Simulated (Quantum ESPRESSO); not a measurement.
**Bands by layer and vacuum level of monolayer T-TaS2, strain -2 %**

Wanted: the bands by layer, the work function or ionisation potential, and valence spectra of monolayer T-TaS2, strain -2 %. The plain 1×1 cell leaves out the charge-density wave that the real sheet forms. Spin–orbit coupling is left out of the bands unless a step names it.

Calculated with Quantum ESPRESSO 7.5; DFT, PBEsol, plane waves, ultrasoft GBRV pseudopotentials, scalar-relativistic.

Most raw output is cut from this account.

**1. The structure**

The cell holds 3 atoms: 2 S and 1 Ta. Its edges and angles: a = 3.283 Å, b = 3.283 Å, c = 17.930 Å, α = 90.0°, β = 90.0°, γ = 120.0°. It derives from TaS2. How the cell was made: sheets cut from a layered crystal; 1 sheet; biaxial strain (%): -2. Regions: L1, 1 atom (1 S); L2, 1 atom (1 Ta); L3, 1 atom (1 S). Vacuum lies along c.

**2. Self-consistent run**

The self-consistent run comes first.

File scf.in:

```
&control
  calculation = 'scf'
  prefix = 'pes'
  outdir = './tmp'
  pseudo_dir = './pp'
  tprnfor = .true.
/
&system
  ibrav = 0
  nat = 3
  ntyp = 2
  ecutwfc = 40.0
  ecutrho = 200.0
  occupations = 'smearing'
  nbnd = 21
  smearing = 'fd'
  degauss = 0.00147
  nspin = 2
  starting_magnetization(2) = -0.046
/
&electrons
  conv_thr = 1.8e-08
  mixing_beta = 0.3
  electron_maxstep = 120
  mixing_mode = 'local-TF'
/
ATOMIC_SPECIES
S 32.0600 s_pbesol_v1.4.uspp.F.UPF
Ta 180.9479 ta_pbesol_v1.uspp.F.UPF
CELL_PARAMETERS angstrom
 3.283000050 0.000000000 0.000000000
 -1.641500030 2.843160120 0.000000000
 0.000000000 0.000000000 17.929999740
ATOMIC_POSITIONS crystal
S 0.333333330 0.666666670 0.586338310
Ta 0.000000000 0.000000000 0.500000000
S 0.666666670 0.333333330 0.413661690
K_POINTS automatic
12 12 1 0 0 0
```

Launch:

```bash
$ OMP_NUM_THREADS=1 mpirun -n 8 pw.x -nk 8 -in scf.in > scf.out
```

It took 21 s on 8 MPI ranks of Arm Neoverse V1, shared host; 2.8 min of CPU time.

This step gave:

```
free energy  : -2585.1896 eV
Fermi energy : 0.2652 eV
```

**3. Planar potential and vacuum level**

pp.x writes the bare plus Hartree potential and average.x takes its planar mean, whose flat part in the vacuum is the vacuum level.

File pp.in:

```
&inputpp
  prefix = 'pes'
  outdir = './tmp'
  filplot = 'v.dat'
  plot_num = 11
/
```

File average.in:

```
1
v.dat
1.0
400
3
3.779
```

Launch:

```bash
$ OMP_NUM_THREADS=1 pp.x -in pp.in > pp.out
$ OMP_NUM_THREADS=1 average.x < average.in > average.out
```

It took 2.2 s on 1 MPI rank.

This step gave:

- work function, upper face: 5.050 eV
- work function, lower face: 5.050 eV

From the Fermi level. Planar mean, electrostatic potential against z:

| z (Å) | planar mean, electrostatic potential (eV) |
| --- | --- |
| 0 | 5.05 |
| 1 | 5.05 |
| 2 | 5.05 |
| 3 | 5.05 |
| 4 | 5.05 |
| 5 | 5.03 |
| 6 | 4.54 |
| 7 | -6.30 |
| 8 | -7.16 |
| 9 | -7.56 |
| 10 | -7.87 |
| 11 | -4.55 |
| 12 | 4.64 |
| 13 | 5.03 |
| 14 | 5.05 |
| 15 | 5.05 |
| 16 | 5.05 |
| 17 | 5.05 |

**4. Bands by layer**

The bands are solved at chosen points on the fixed potential, and their plane-wave coefficients give each state's share by layer.

File bands.in:

```
&control
  calculation = 'bands'
  prefix = 'pes'
  outdir = './tmp'
  pseudo_dir = './pp'
  verbosity = 'high'
/
&system
  ibrav = 0
  nat = 3
  ntyp = 2
  ecutwfc = 40.0
  ecutrho = 200.0
  occupations = 'smearing'
  nbnd = 21
  smearing = 'fd'
  degauss = 0.00147
  nspin = 2
  starting_magnetization(2) = -0.046
/
&electrons
  conv_thr = 1.8e-08
  mixing_beta = 0.3
  electron_maxstep = 120
  mixing_mode = 'local-TF'
  diago_full_acc = .true.
/
ATOMIC_SPECIES
S 32.0600 s_pbesol_v1.4.uspp.F.UPF
Ta 180.9479 ta_pbesol_v1.uspp.F.UPF
CELL_PARAMETERS angstrom
 3.283000050 0.000000000 0.000000000
 -1.641500030 2.843160120 0.000000000
 0.000000000 0.000000000 17.929999740
ATOMIC_POSITIONS crystal
S 0.333333330 0.666666670 0.586338310
Ta 0.000000000 0.000000000 0.500000000
S 0.666666670 0.333333330 0.413661690
K_POINTS crystal
48
 0.33333333 0.33333333 0.00000000 1
 0.31666667 0.31666667 0.00000000 1
 0.30000000 0.30000000 0.00000000 1
 0.28333333 0.28333333 0.00000000 1
 0.26666667 0.26666667 0.00000000 1
 0.25000000 0.25000000 0.00000000 1
 ! [... 40 more points ...]
 0.36666667 0.26666667 0.00000000 1
 0.35000000 0.30000000 0.00000000 1
```

Launch:

```bash
$ OMP_NUM_THREADS=1 mpirun -n 8 pw.x -nk 8 -in bands.in > bands.out
```

The job ended after 22 s (8 MPI ranks; 3 min of CPU time).

A(k,E), total, spin up over k along the path and E. Zero: Fermi level.

Values in eV⁻¹, 12 rows by 16 columns, each cell a mean:
```
1.1 0.5 0.2 0.9 1.5 2.1 2.9 2.6 1.3 1.4 1.5 0.5 0.7 1.0 0.9 1.1
0.1 1.3 1.7 1.1 0.5 0.4 0.1 0.2 0.8 0.5 0.2 1.3 1.7 1.5 0.7 0.1
1.6 0.1 0.1 0.6 0.7 0.1 0.1 0.1 0.2 1.3 1.7 0.6 0.1 0.3 1.2 2.0
1.2 1.8 1.5 1.0 1.2 1.6 0.4 1.2 1.7 0.6 0.1 0.0 0.0 0.0 0.3 0.8
0.0 0.1 0.3 0.9 1.0 1.2 2.9 1.7 0.9 0.5 0.1 0.0 0.0 0.4 0.7 0.1
0.0 0.0 0.0 0.1 0.2 1.2 1.4 1.6 0.7 0.6 0.9 1.0 0.9 0.5 0.0 0.0
0.1 0.1 0.6 1.0 1.7 1.5 0.3 0.8 1.7 1.7 1.4 1.0 1.0 0.5 0.1 0.1
1.3 1.1 1.0 1.8 1.3 0.6 1.1 0.7 1.1 1.0 1.0 1.1 1.0 1.5 1.3 1.3
1.5 2.4 2.0 0.8 0.9 1.4 1.5 1.5 0.8 1.0 1.3 1.7 1.7 1.8 2.3 1.6
2.1 1.2 1.7 2.1 1.1 0.1 0.1 0.1 0.6 1.5 1.3 1.0 1.0 1.0 1.1 2.1
0.7 0.9 0.4 0.1 0.6 0.9 0.9 0.9 0.9 0.3 0.7 0.6 0.1 0.3 0.9 0.7
0.0 0.0 0.0 0.0 0.0 0.0 0.1 0.1 0.0 0.0 0.0 0.3 0.9 0.7 0.1 0.0
```
Columns: k along the path (Å⁻¹) from 0 to 3.02; rows upwards: E (eV) from -7.7 to 4.59.

A(k,E), total, spin dn over k along the path and E. Zero: Fermi level.

Values in eV⁻¹, 12 rows by 16 columns, each cell a mean:
```
1.1 0.5 0.2 0.9 1.5 2.1 2.9 2.6 1.3 1.4 1.5 0.5 0.7 1.0 0.9 1.1
0.1 1.3 1.7 1.1 0.5 0.4 0.1 0.2 0.8 0.5 0.2 1.3 1.7 1.5 0.7 0.1
1.6 0.1 0.1 0.6 0.7 0.1 0.1 0.1 0.2 1.3 1.7 0.6 0.1 0.3 1.2 2.0
1.2 1.8 1.5 1.0 1.2 1.6 0.4 1.2 1.7 0.6 0.1 0.0 0.0 0.0 0.3 0.8
0.0 0.1 0.3 0.9 1.0 1.2 2.9 1.7 0.9 0.5 0.1 0.0 0.0 0.4 0.7 0.1
0.0 0.0 0.0 0.1 0.2 1.2 1.4 1.6 0.7 0.6 0.9 1.0 0.9 0.5 0.0 0.0
0.1 0.1 0.6 1.0 1.7 1.5 0.3 0.8 1.7 1.7 1.4 1.0 1.0 0.5 0.1 0.1
1.3 1.1 1.0 1.8 1.3 0.6 1.1 0.7 1.1 1.0 1.0 1.1 1.0 1.5 1.3 1.3
1.5 2.4 2.0 0.8 0.9 1.4 1.5 1.5 0.8 1.0 1.3 1.7 1.7 1.8 2.3 1.6
2.1 1.2 1.7 2.1 1.1 0.1 0.1 0.1 0.6 1.5 1.3 1.0 1.0 1.0 1.1 2.1
0.7 0.9 0.4 0.1 0.6 0.9 0.9 0.9 0.9 0.3 0.7 0.6 0.1 0.3 0.9 0.7
0.0 0.0 0.0 0.0 0.0 0.0 0.1 0.1 0.0 0.0 0.0 0.3 0.9 0.7 0.1 0.0
```
Columns: k along the path (Å⁻¹) from 0 to 3.02; rows upwards: E (eV) from -7.7 to 4.59.

A(k,E), top over k along the path and E. Zero: Fermi level.

Ten even steps from '_' (0.01 eV⁻¹) to '@' (2.60 eV⁻¹), each cell a mean:
```
--..________::..__..--**%%##==::::::--==--......--::____..--
__..::..____..==++++====::--==--....::______________::::____
______..::::..________________..::..________..______________
________________________________________....________..______
______________..____________________..::..____________..::..
==::____________....____________::--::____________________--
__..------::::::::--::______::--..______________________..__
________..::::......--==--==::________________________..____
______________________..::........________________..::______
______________________++****..____......________....________
__________________..==..__..==--..______..::::::..__________
____________--------::______..::==++--------====..__________
______..----....==++--::..::--==..::----..______::..________
__..----..__--==::____..::..____::______----------++==--..__
@@##--..--**--..::::::::::::..::--==::::::::........----##@@
..--++%%++____::____........::____....__::----::--==++**--..
__..--....----__....__________..::..----::..::----::..::::__
++==::::--++++--__________________::::------------------==++
====------____..::..____________::::::::..______________--==
__________________..::::::::::::________....________..--..__
__________________________________________..::::::::..______
____________________________________________________________
```
Columns: k along the path (Å⁻¹) from 0 to 3.02; rows upwards: E (eV) from -7.7 to 4.59.

A(k,E), middle over k along the path and E. Zero: Fermi level.

Ten even steps from '_' (0.0 eV⁻¹) to '@' (4.0 eV⁻¹), each cell a mean:
```
==..________::..____..::----::....::::==--......::::____::==
__..::....__..==++==--::..::--::..::::________......::::..__
____--####==::________________..::..______..==++====::______
__::--____----__________________________++%%**++++++**==____
::::________..--__________________..==%%==__________..++##--
@@++..__________--::____________==**--__________________::@@
__::****==--::::::====______--++::______________________::..
________::====--::--==%%%%%%==________________________::____
______________..........--..::::::..______________..::______
______________________......______::::::________....________
____________________::______....______..::::::::..__________
________________....____________..::........________________
________________::::..______....____________________________
____________..::..______..______..______..........::....____
==--::__..::..__::::----++----::----::......________....::==
__..::==--____..____::::..::::..________..::......::::::..__
________..::..__::::__________::::....::..__..::::......____
::::..::::==++==..________________::::........______......::
..........____..--..__________..::::::::________________....
__________________::----------::________....__________..____
____________________________________________........________
____________________________________________________________
```
Columns: k along the path (Å⁻¹) from 0 to 3.02; rows upwards: E (eV) from -7.7 to 4.59.

Peaks of A(k,E) at the labelled points: for each region the eleven nearest the zero at most, each over 6 % of that point's highest, and the highest may be left out; weight and spread sum the levels within three half widths or 0.3 eV, so near peaks share levels. Peaks of the spectral function, the first 40 of 60 rows:

| point | weight on | E (eV) | A (1/eV) | weight near the peak | rms spread of levels (eV) |
| --- | --- | --- | --- | --- | --- |
| K | total | -5.42 | 17.65 | 6 | 0.07 |
| K | total | -3.66 | 18.32 | 6 | 0.059 |
| K | total | 1.66 | 22.99 | 6 | 0.015 |
| K | total | 4.6 | 15.93 | 4 | 0 |
| K | top | -5.56 | 3.601 | 1.721 | 0.071 |
| K | top | -5.42 | 4.874 | 1.721 | 0.071 |
| K | top | -3.66 | 5.284 | 1.878 | 0.062 |
| K | top | -3.56 | 4.553 | 1.878 | 0.062 |
| K | top | 1.66 | 3.156 | 0.805 | 0.011 |
| K | top | 4.6 | 2.986 | 0.75 | 0 |
| K | middle | -5.42 | 3.165 | 0.963 | 0.061 |
| K | middle | -3.66 | 4.687 | 1.256 | 0.034 |
| K | middle | 1.66 | 12.32 | 3.234 | 0.015 |
| K | middle | 4.6 | 6.591 | 1.655 | 0 |
| Γ | total | -6.48 | 7.943 | 2 | 0 |
| Γ | total | -3.72 | 16 | 4 | 0 |
| Γ | total | -2.78 | 8.119 | 2 | 0 |
| Γ | total | -0.5 | 16 | 4 | 0 |
| Γ | total | 0.22 | 23.85 | 6 | 0.007 |
| Γ | total | 4.16 | 17.35 | 6 | 0.089 |
| Γ | total | 4.34 | 11.03 | 6 | 0.089 |
| Γ | top | -6.48 | 1.847 | 0.465 | 0 |
| Γ | top | -3.72 | 2.534 | 0.631 | 0 |
| Γ | top | -2.78 | 2.366 | 0.587 | 0 |
| Γ | top | -0.5 | 5.772 | 1.462 | 0 |
| Γ | top | 0.22 | 2.852 | 0.703 | 0.007 |
| Γ | top | 4.16 | 4.948 | 1.629 | 0.086 |
| Γ | top | 4.34 | 2.784 | 1.629 | 0.086 |
| Γ | middle | -6.48 | 3.462 | 0.872 | 0 |
| Γ | middle | -3.72 | 6.942 | 1.741 | 0 |
| Γ | middle | -2.78 | 1.233 | 0.294 | 0 |
| Γ | middle | -0.5 | 0.892 | 0.187 | 0 |
| Γ | middle | 0.22 | 11.99 | 3.045 | 0.006 |
| Γ | middle | 4.16 | 5.526 | 1.43 | 0.036 |
| M | total | -7 | 7.973 | 2 | 0 |
| M | total | -5 | 8.188 | 2 | 0 |
| M | total | -4.5 | 8.306 | 2 | 0 |
| M | total | -3.84 | 8.177 | 2 | 0 |
| M | total | -2.84 | 8.113 | 2 | 0 |
| M | total | -1.8 | 8.145 | 2 | 0 |

States with weight above 0.08 nearest the zero at K of the zone, within the window kept, -7.0 to 4.6 eV (levels that the program groups as degenerate share a row):

| E (eV) | weight, total | weight, top | weight, middle | spin |
| --- | --- | --- | --- | --- |
| -3.67 | 2.00 | 0.54 | 0.58 | down |
| -3.67 | 2.00 | 0.54 | 0.58 | up |
| -3.54 | 1.00 | 0.40 | 0.05 | down |
| -3.54 | 1.00 | 0.40 | 0.05 | up |
| 1.66 | 2.00 | 0.35 | 1.00 | up |
| 1.66 | 2.00 | 0.35 | 1.00 | down |
| 1.69 | 1.00 | 0.06 | 0.62 | down |
| 1.69 | 1.00 | 0.06 | 0.62 | up |
| 4.60 | 2.00 | 0.38 | 0.83 | down |
| 4.60 | 2.00 | 0.38 | 0.83 | up |

States with weight above 0.08 nearest the zero at Γ of the zone, within the window kept, -7.0 to 4.6 eV (levels that the program groups as degenerate share a row):

| E (eV) | weight, total | weight, top | weight, middle | spin |
| --- | --- | --- | --- | --- |
| -3.72 | 2.00 | 0.32 | 0.87 | up |
| -3.72 | 2.00 | 0.32 | 0.87 | down |
| -2.78 | 1.00 | 0.29 | 0.15 | down |
| -2.78 | 1.00 | 0.29 | 0.15 | up |
| -0.51 | 2.00 | 0.73 | 0.09 | down |
| -0.51 | 2.00 | 0.73 | 0.09 | up |
| 0.21 | 2.00 | 0.14 | 1.23 | up |
| 0.21 | 2.00 | 0.14 | 1.23 | down |
| 0.22 | 1.00 | 0.22 | 0.29 | up |
| 0.23 | 1.00 | 0.22 | 0.29 | down |

States with weight above 0.08 nearest the zero at M of the zone, within the window kept, -7.0 to 4.6 eV (levels that the program groups as degenerate share a row):

| E (eV) | weight, total | weight, top | weight, middle | spin |
| --- | --- | --- | --- | --- |
| -2.84 | 1.00 | 0.30 | 0.20 | down |
| -2.84 | 1.00 | 0.30 | 0.20 | up |
| -1.79 | 1.00 | 0.36 | 0.07 | down |
| -1.79 | 1.00 | 0.36 | 0.07 | up |
| -1.27 | 1.00 | 0.20 | 0.33 | up |
| -1.27 | 1.00 | 0.20 | 0.33 | down |
| 2.86 | 1.00 | 0.01 | 0.85 | down |
| 2.86 | 1.00 | 0.01 | 0.85 | up |
| 3.46 | 1.00 | 0.07 | 0.61 | down |
| 3.46 | 1.00 | 0.07 | 0.61 | up |

**5. Results**

- work function: 5.05 eV

What this shows: The Fermi level of monolayer T-TaS2, strain -2 % lies 5.05 eV below the vacuum. This material forms a charge-density wave below an ordering temperature, which the 1×1 cell can't hold. The strain counts from the parent's lattice, not from this functional's own. Small or evenly spaced maxima in the DOS and spectra can be ripples of the k-mesh. Spin–orbit coupling is left out, which matters for the heavy atoms here.

[Logs are printed without paths, hosts, clocks, repeated set-up lines and the standing remarks that a program may print on its own settings, such as how far it seeks lower states.]

[Hosts, paths, dates, database ids (printed as entryN), source tags and the programs' standing remarks are cut or masked in the printed files.]

[Maps of the electrostatic potential energy from the unnamed code leave out the sawtooth potential of an applied field or a dipole correction, so their vacuum need not be flat; work functions include it.]
